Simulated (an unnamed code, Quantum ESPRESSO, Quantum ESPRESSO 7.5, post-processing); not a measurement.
# Charging Ag(111), 5 layers

Wanted: the capacitance of Ag(111), 5 layers by the effective screening medium.

Program: Quantum ESPRESSO 7.5. Level of theory: plane-wave DFT, PBE, GBRV ultrasoft pseudopotentials (geometry by the unnamed code with PAW datasets; geometry under PBE). Results are calculated unless marked as measured.

**What experiment says.**

“Anisotropic work function of elemental crystals” (2019, arxiv:1902.07811) quotes from earlier work for Ag (clean (111) face): work function (clean (111) face) 4.53 eV.

Most raw output is cut from this account.

## 1. The structure

The cell holds 5 atoms: 5 Ag. Cell: a = 2.892 Å, b = 2.892 Å, c = 24.445 Å, α = 90.0°, β = 90.0°, γ = 60.0°. It derives from Ag. Vacuum lies along c.

## 2. Geometry from the unnamed code

The geometry comes first, from a plane-wave PAW code, so that the later runs on this slab share one structure.

input.yaml

```yaml
crystal:
  lattice:
    - [2.8920667351, 0.0, 0.0]
    - [1.4460333675, 2.504603262, 0.0]
    - [0.0, 0.0, 24.4454504039]
  atoms:
    - { symbol: Ag, position: [0.6666666667, 0.6666666667, 0.3068055559] }
    - { symbol: Ag, position: [0.0, 0.0, 0.4034027779] }
    - { symbol: Ag, position: [0.3333333333, 0.3333333333, 0.5] }
    - { symbol: Ag, position: [0.6666666667, 0.6666666667, 0.5965972221] }
    - { symbol: Ag, position: [0.0, 0.0, 0.6931944441] }
kpoints:
  mp_grid: { grid: [12, 12, 1] }
hamiltonian:
  xc: pbe
scf:
  occupations: { method: fermi_dirac, width: 0.1 }
  convergence: { dr2_threshold: 1.0e-08 }
efield:
  axis: 3
  dipole_correction: true
  ramp_position: 0.97
  ramp_width: 0.04
relax:
  f_tol: 0.01
  constraints: [{ sites: [0, 1, 2] }]
output:
  write_potential: true
  write_density: true
  volumetric_format: npy
```

The run is started by

```sh
> dft run input.yaml --threads 4 --pin off --max-ram 8192MiB --backend cpu --events-out ev --progress --plain --runs-dir out
```

Run time: 14 s. Hardware: 4 threads of Arm Neoverse V1, shared host; peak memory 0.56 GiB.

Relaxation path:

```tsv
step	energy less that of the first step (eV)	largest force component (eV/Å)
1	0.0000	0.1719
2	-0.0066	0.0508
3	-0.0080	0.0073
```

The atoms that moved most (Å):

```tsv
atom	dx	dy	dz	length
Ag5	0.000	0.000	0.108	0.108
Ag4	0.000	0.000	0.040	0.040
```

The relaxed structure:

```xyz
5
Lattice="2.8921 0.0000 0.0000 1.4460 2.5046 0.0000 0.0000 0.0000 24.4455" Properties=species:S:1:pos:R:3
Ag    2.8921    1.6697    7.5000
Ag    0.0000    0.0000    9.8614
Ag    1.4460    0.8349   12.2227
Ag    2.8921    1.6697   14.6246
Ag    0.0000    0.0000   17.0536
```

The relaxation lowers the energy by 2 meV an atom. Held were the atoms numbered 1, 2 and 3; the forces quoted are those on the free ones.

Read from the output:

```
free energy                     : -37952.0691 eV
energy at zero smearing         : -37952.0391 eV
smearing term TS                : 0.05998 eV
Fermi energy                    : 6.043 eV
symmetry operations             : 6
work function of the upper face : 4.516 eV
work function of the lower face : 4.480 eV
dipole along the normal         : -0.001444 e·Å
```

## 3. Ground state: charge -0.0217 e

ESM with bc3 puts vacuum below and a metal electrode at the cell's upper end, z = c/2, which holds the counter charge and sets the zero of potential. tot_charge counts missing electrons, so a negative value adds electrons. The energies and forces that the log prints for charged cells are not used here.

Level of this step: plane-wave DFT, PBE, GBRV ultrasoft pseudopotentials (Quantum ESPRESSO 7.5).

q0.in

```
&control
  prefix = 'q0'
  outdir = './out'
  pseudo_dir = './pseudo'
  calculation = 'scf'
  tprnfor = .true.
/
&system
  ibrav = 0
  nat = 5
  ntyp = 1
  ecutwfc = 40
  ecutrho = 200
  occupations = 'smearing'
  smearing = 'mv'
  degauss = 0.02
  assume_isolated = 'esm'
  esm_bc = 'bc3'
  tot_charge = -0.0217
/
&electrons
  conv_thr = 1e-08
  mixing_beta = 0.4
  electron_maxstep = 120
  mixing_mode = 'local-TF'
/
ATOMIC_SPECIES
  Ag  107.8682  ag_pbe_v1.4.uspp.F.UPF
CELL_PARAMETERS angstrom
  2.89206673507891 0.00000000002887 0.00000000000000
  1.44603336751446 2.50460326203269 0.00000000000000
  0.00000000000000 0.00000000000000 24.44545040390000
ATOMIC_POSITIONS crystal
  Ag  0.666666666667 0.666666666667 -0.134044839092
  Ag  0.000000000000 0.000000000000 -0.037447617092
  Ag  0.333333333333 0.333333333333 0.059149605008
  Ag  0.666666666667 0.666666666667 0.157402404860
  Ag  -0.000000000000 -0.000000000000 0.256767061446
K_POINTS automatic
  12 12 1 0 0 0
```

The run is started by

```sh
> OMP_NUM_THREADS=1 mpirun -n 4 pw.x -nk 4 -in q0.in > q0.out
```

Numbers from this step:

- Fermi energy: -2.236 eV
- vacuum line at the lower end of the cell, over the Fermi level: 4.477 eV
- slope of the potential above: -0.5398 eV/Å
- vacuum line at the upper end of the cell, over the Fermi level: 2.237 eV

The potential energy, planar mean oscillates, so the rows of the table below give means over windows of 2.43 Å about each position, cut where the curve ends. Its maxima inside the range that stand out by 2 % of the span (Å: eV): -2.1: 0.705, 0.2: 0.802, 2.6: 1.02, 5.1: 1.10, 8.5: 4.03. Its minima: -3.3: -22.6, -0.9: -22.8, 1.5: -22.6, 3.9: -22.8, 6.2: -22.4.

Electrostatic potential energy of an electron; zero at the Fermi level. The potential energy, planar mean by z; means over each step:

```tsv
z (Å)	potential energy, planar mean (eV)
-11.01	4.48
-8.58	4.48
-6.15	4.37
-3.72	-7.71
-1.29	-8.69
1.14	-8.54
3.57	-8.55
6.00	-8.36
8.43	3.51
10.86	2.97
```

Routines nest. By routine:

```tsv
routine	calls
PWSCF	1
electrons	1
c_bands	40
cegterg	201
h_psi	1456
fftw	67412
vloc_psi	1456
sum_band	40
mix_rho	40
ffts	4846
calbec	1676
add_vuspsi	1456
h_psi:calbec	1456
s_psi	1456
```

The run needed 40 iterations to bring the estimated error under 1e-08 Ry.

Inside the slab this potential holds the local part of the pseudopotentials, which can be repulsive at the nuclei; only its value in the vacuum has a meaning of its own.

Gauss's law asks for a slope of 180.95 q/A = -0.542 eV/Å in the gap; the run gives -0.540.

## 4. Self-consistent run: charge -0.0109 e

The charge is stepped; where the run before has converged, its density is the start.

q1.in, as its differences from the input of step 3:

```diff
@@ -1,3 +1,3 @@
 &control
-  prefix = 'q0'
+  prefix = 'q1'
   outdir = './out'
@@ -18,3 +18,3 @@
   esm_bc = 'bc3'
-  tot_charge = -0.0217
+  tot_charge = -0.0109
 /
@@ -25,2 +25,3 @@
   mixing_mode = 'local-TF'
+  startingpot = 'file'
 /
```

The run is started by

```sh
> cp -r out/q0.save out/q1.save
> OMP_NUM_THREADS=1 mpirun -n 4 pw.x -nk 4 -in q1.in > q1.out
```

Numbers from this step:

| Property | Result |
| --- | --- |
| Fermi energy | -3.361 eV |
| vacuum line at the lower end of the cell, over the Fermi level | 4.480 eV |
| slope of the potential above | -0.2711 eV/Å |
| vacuum line at the upper end of the cell, over the Fermi level | 3.362 eV |

The electrode's potential over the Fermi level goes from 2.237 to 3.362 eV, the far face's from 4.477 to 4.480 eV.

## 5. Ground state

q2.in, as its differences from the input of step 4:

```diff
@@ -1,3 +1,3 @@
 &control
-  prefix = 'q1'
+  prefix = 'q2'
   outdir = './out'
@@ -18,3 +18,3 @@
   esm_bc = 'bc3'
-  tot_charge = -0.0109
+  tot_charge = 0.0
 /
```

The run is started by

```sh
> cp -r out/q1.save out/q2.save
> OMP_NUM_THREADS=1 mpirun -n 4 pw.x -nk 4 -in q2.in > q2.out
```

Numbers from this step:

```
Fermi energy                                                   : -4.522 eV
vacuum line at the lower end of the cell, over the Fermi level : 4.486 eV
slope of the potential above                                   : 3.42e-4 eV/Å
vacuum line at the upper end of the cell, over the Fermi level : 4.522 eV
```

The run needed 22 iterations to bring the estimated error under 1e-08 Ry.

The electrode's potential over the Fermi level goes from 3.362 to 4.522 eV, the far face's from 4.480 to 4.486 eV.

## 6. SCF with pw.x: charge 0.0109 e

q3.in, as its differences from the input of step 5:

```diff
@@ -1,3 +1,3 @@
 &control
-  prefix = 'q2'
+  prefix = 'q3'
   outdir = './out'
@@ -18,3 +18,3 @@
   esm_bc = 'bc3'
-  tot_charge = 0.0
+  tot_charge = 0.0109
 /
```

The run is started by

```sh
> cp -r out/q2.save out/q3.save
> OMP_NUM_THREADS=1 mpirun -n 4 pw.x -nk 4 -in q3.in > q3.out
```

Read from the output:

| Quantity | Value |
| --- | --- |
| Fermi energy | -5.705 eV |
| vacuum line at the lower end of the cell, over the Fermi level | 4.491 eV |
| slope of the potential above | 0.2719 eV/Å |
| vacuum line at the upper end of the cell, over the Fermi level | 5.704 eV |

The electrode's potential over the Fermi level goes from 4.522 to 5.704 eV, the far face's from 4.486 to 4.491 eV.

## 7. SCF with pw.x: charge 0.0217 e

q4.in, as its differences from the input of step 6:

```diff
@@ -1,3 +1,3 @@
 &control
-  prefix = 'q3'
+  prefix = 'q4'
   outdir = './out'
@@ -18,3 +18,3 @@
   esm_bc = 'bc3'
-  tot_charge = 0.0109
+  tot_charge = 0.0217
 /
```

The run is started by

```sh
> cp -r out/q3.save out/q4.save
> OMP_NUM_THREADS=1 mpirun -n 4 pw.x -nk 4 -in q4.in > q4.out
```

Numbers from this step:

* Fermi energy: -6.893 eV
* vacuum line at the lower end of the cell, over the Fermi level: 4.492 eV
* slope of the potential above: 0.5409 eV/Å
* vacuum line at the upper end of the cell, over the Fermi level: 6.893 eV

The electrode's potential over the Fermi level goes from 5.704 to 6.893 eV, the far face's from 4.491 to 4.492 eV.

## 8. SCF with pw.x: charge 0.0435 e

q5.in, as its differences from the input of step 7:

```diff
@@ -1,3 +1,3 @@
 &control
-  prefix = 'q4'
+  prefix = 'q5'
   outdir = './out'
@@ -18,3 +18,3 @@
   esm_bc = 'bc3'
-  tot_charge = 0.0217
+  tot_charge = 0.0435
 /
```

The run is started by

```sh
> cp -r out/q4.save out/q5.save
> OMP_NUM_THREADS=1 mpirun -n 4 pw.x -nk 4 -in q5.in > q5.out
```

Numbers from this step:

| Property | Result |
| --- | --- |
| Fermi energy | -9.332 eV |
| vacuum line at the lower end of the cell, over the Fermi level | 4.506 eV |
| slope of the potential above | 1.084 eV/Å |
| vacuum line at the upper end of the cell, over the Fermi level | 9.331 eV |

The electrode's potential over the Fermi level goes from 6.893 to 9.331 eV, the far face's from 4.492 to 4.506 eV.

Gauss's law asks for a slope of 180.95 q/A = 1.087 eV/Å in the gap; the run gives 1.084.

Each curve counts from the Fermi level of its own run.

The potential energy (potential at -0.0217 e) oscillates, so the rows of the table below give means over windows of 2.43 Å about each position, cut where the curve ends. Its maxima inside the range that stand out by 2 % of the span (Å: eV): -2.1: 0.705, 0.2: 0.802, 2.6: 1.02, 5.1: 1.10, 8.5: 4.03. Its minima: -3.3: -22.6, -0.9: -22.8, 1.5: -22.6, 3.9: -22.8, 6.2: -22.4.

The runs together. The potential energy by z; means over each step:

```tsv
z (Å)	potential at -0.0217 e (eV)	potential at -0.0109 e (eV)	potential at 0 e (eV)	potential at 0.0109 e (eV)	potential at 0.0217 e (eV)	potential at 0.0435 e (eV)
-11.01	4.48	4.48	4.49	4.49	4.49	4.51
-8.58	4.48	4.48	4.49	4.49	4.49	4.51
-6.15	4.37	4.37	4.38	4.38	4.38	4.40
-3.72	-7.71	-7.71	-7.70	-7.70	-7.70	-7.70
-1.29	-8.69	-8.68	-8.68	-8.68	-8.68	-8.68
1.14	-8.54	-8.53	-8.53	-8.53	-8.53	-8.53
3.57	-8.55	-8.55	-8.55	-8.56	-8.56	-8.56
6.00	-8.36	-8.36	-8.37	-8.37	-8.36	-8.36
8.43	3.51	3.68	3.87	4.06	4.27	4.72
10.86	2.97	3.73	4.52	5.33	6.16	7.86
```

## 9. Potential against charge, and the capacitance

Numbers from this step:

| Quantity | Value |
| --- | --- |
| mean capacitance (straight-line fit) | 2.031 μF/cm² |
| effective gap ε₀/C | 4.359 Å |

The electrode's potential less the Fermi level by charge of the slab:

```tsv
charge of the slab (1e13 e/cm²)	electrode's potential less the Fermi level (eV)
-3.00	2.24
-1.50	3.36
0.00	4.52
1.50	5.70
3.00	6.89
6.01	9.33
```

Table of differential capacitance by charge of the slab:

```tsv
charge of the slab (1e13 e/cm²)	differential capacitance (μF/cm²)
-2.25	2.12
-0.75	2.08
0.75	2.04
2.25	2.01
4.50	1.98
```

## 10. Self-consistent run: constant Fermi level -5.0 eV

GC-SCF turns the question round: the Fermi level is set (gcscf_mu, against the electrode) and the charge is found.

mu0.in, as its differences from the input of step 8:

```diff
@@ -1,3 +1,3 @@
 &control
-  prefix = 'q5'
+  prefix = 'mu0'
   outdir = './out'
@@ -18,10 +18,14 @@
   esm_bc = 'bc3'
-  tot_charge = 0.0435
+  lgcscf = .true.
+  gcscf_mu = -5.0
+  gcscf_conv_thr = 0.001
 /
 &electrons
-  conv_thr = 1e-08
-  mixing_beta = 0.4
-  electron_maxstep = 120
-  mixing_mode = 'local-TF'
-  startingpot = 'file'
+  conv_thr = 1e-09
+  mixing_beta = 0.2
+  electron_maxstep = 160
+  mixing_mode = 'TF'
+  diagonalization = 'rmm-davidson'
+  diago_rmm_conv = .false.
+  diago_full_acc = .true.
 /
```

The run is started by

```sh
> OMP_NUM_THREADS=1 mpirun -n 4 pw.x -nk 4 -in mu0.in > mu0.out
```

Read from the output:

```
Fermi energy                                                   : -5 eV
charge found by GC-SCF                                         : 0.004445 e
vacuum line at the lower end of the cell, over the Fermi level : 4.478 eV
slope of the potential above                                   : 0.1111 eV/Å
vacuum line at the upper end of the cell, over the Fermi level : 5.000 eV
```

The potential energy, planar mean oscillates, so the rows of the table below give means over windows of 2.38 Å about each position, cut where the curve ends. Its maxima inside the range that stand out by 2 % of the span (Å: eV): -2.1: 0.705, 0.2: 0.799, 2.6: 1.01, 5.1: 1.10. Its minima: -3.3: -22.6, -0.9: -22.8, 1.5: -22.6, 3.9: -22.8, 6.2: -22.4.

Electrostatic potential energy of an electron; zero at the Fermi level. The potential energy, planar mean by z; means over each step:

z (Å), potential energy, planar mean (eV) and a bar from the least value:
```
   -11.03        4.5 #############################
    -8.65        4.5 #############################
    -6.27        4.4 #############################
    -3.89       -7.2 ####
    -1.51       -8.9 
     0.87       -8.8 
     3.25       -8.6 
     5.63       -8.4 #
     8.01        2.6 #########################
    10.39        4.8 ##############################
```

Gauss's law asks for a slope of 180.95 q/A = 0.111 eV/Å in the gap; the run gives 0.111.

## 11. SCF with pw.x: constant Fermi level -3.0 eV

mu1.in, as its differences from the input of step 10:

```diff
@@ -1,3 +1,3 @@
 &control
-  prefix = 'mu0'
+  prefix = 'mu1'
   outdir = './out'
@@ -19,3 +19,3 @@
   lgcscf = .true.
-  gcscf_mu = -5.0
+  gcscf_mu = -3.0
   gcscf_conv_thr = 0.001
```

The run is started by

```sh
> OMP_NUM_THREADS=1 mpirun -n 4 pw.x -nk 4 -in mu1.in > mu1.out
```

Numbers from this step:

- Fermi energy: -3.000 eV
- charge found by GC-SCF: -0.01432 e
- vacuum line at the lower end of the cell, over the Fermi level: 4.477 eV
- slope of the potential above: -0.3562 eV/Å
- vacuum line at the upper end of the cell, over the Fermi level: 3.001 eV

Gauss's law asks for a slope of 180.95 q/A = -0.358 eV/Å in the gap; the run gives -0.356.

## 12. Ground state: between two electrodes with a field of 0.002 Ry/bohr

bc2 puts electrodes at both ends of the cell; esm_efield times the cell length sets the bias between them, and the slab stays neutral.

bc2.in

```
&control
  prefix = 'bc2'
  outdir = './out'
  pseudo_dir = './pseudo'
  calculation = 'scf'
  tprnfor = .true.
/
&system
  ibrav = 0
  nat = 5
  ntyp = 1
  ecutwfc = 40
  ecutrho = 200
  occupations = 'smearing'
  smearing = 'mv'
  degauss = 0.02
  assume_isolated = 'esm'
  esm_bc = 'bc2'
  esm_efield = 0.002
/
&electrons
  conv_thr = 1e-07
  mixing_beta = 0.4
  electron_maxstep = 120
  mixing_mode = 'local-TF'
/
ATOMIC_SPECIES
  Ag  107.8682  ag_pbe_v1.4.uspp.F.UPF
CELL_PARAMETERS angstrom
  2.89206673507891 0.00000000002887 0.00000000000000
  1.44603336751446 2.50460326203269 0.00000000000000
  0.00000000000000 0.00000000000000 24.44545040390000
ATOMIC_POSITIONS crystal
  Ag  0.666666666667 0.666666666667 -0.195405950269
  Ag  0.000000000000 0.000000000000 -0.098808728269
  Ag  0.333333333333 0.333333333333 -0.002211506169
  Ag  0.666666666667 0.666666666667 0.096041293684
  Ag  -0.000000000000 -0.000000000000 0.195405950269
K_POINTS automatic
  12 12 1 0 0 0
```

The run is started by

```sh
> OMP_NUM_THREADS=1 mpirun -n 4 pw.x -nk 4 -in bc2.in > bc2.out
```

This step gave:

* Fermi energy: -3.877 eV
* slope of the potential below: -0.1120 eV/Å
* vacuum line at the lower end of the cell, over the Fermi level: 5.135 eV
* slope of the potential above: -0.1113 eV/Å
* vacuum line at the upper end of the cell, over the Fermi level: 3.878 eV

(Part 1 of 2 ends here.)

[Logs are printed without paths, hosts, clocks, repeated set-up lines and the standing remarks that a program may print on its own settings, such as how far it seeks lower states.]

[Hosts, paths, dates, database ids (printed as entryN), source tags and the programs' standing remarks are cut or masked in the printed files.]

[Maps of the electrostatic potential energy from the unnamed code leave out the sawtooth potential of an applied field or a dipole correction, so their vacuum need not be flat; planar profiles and work functions include it.]
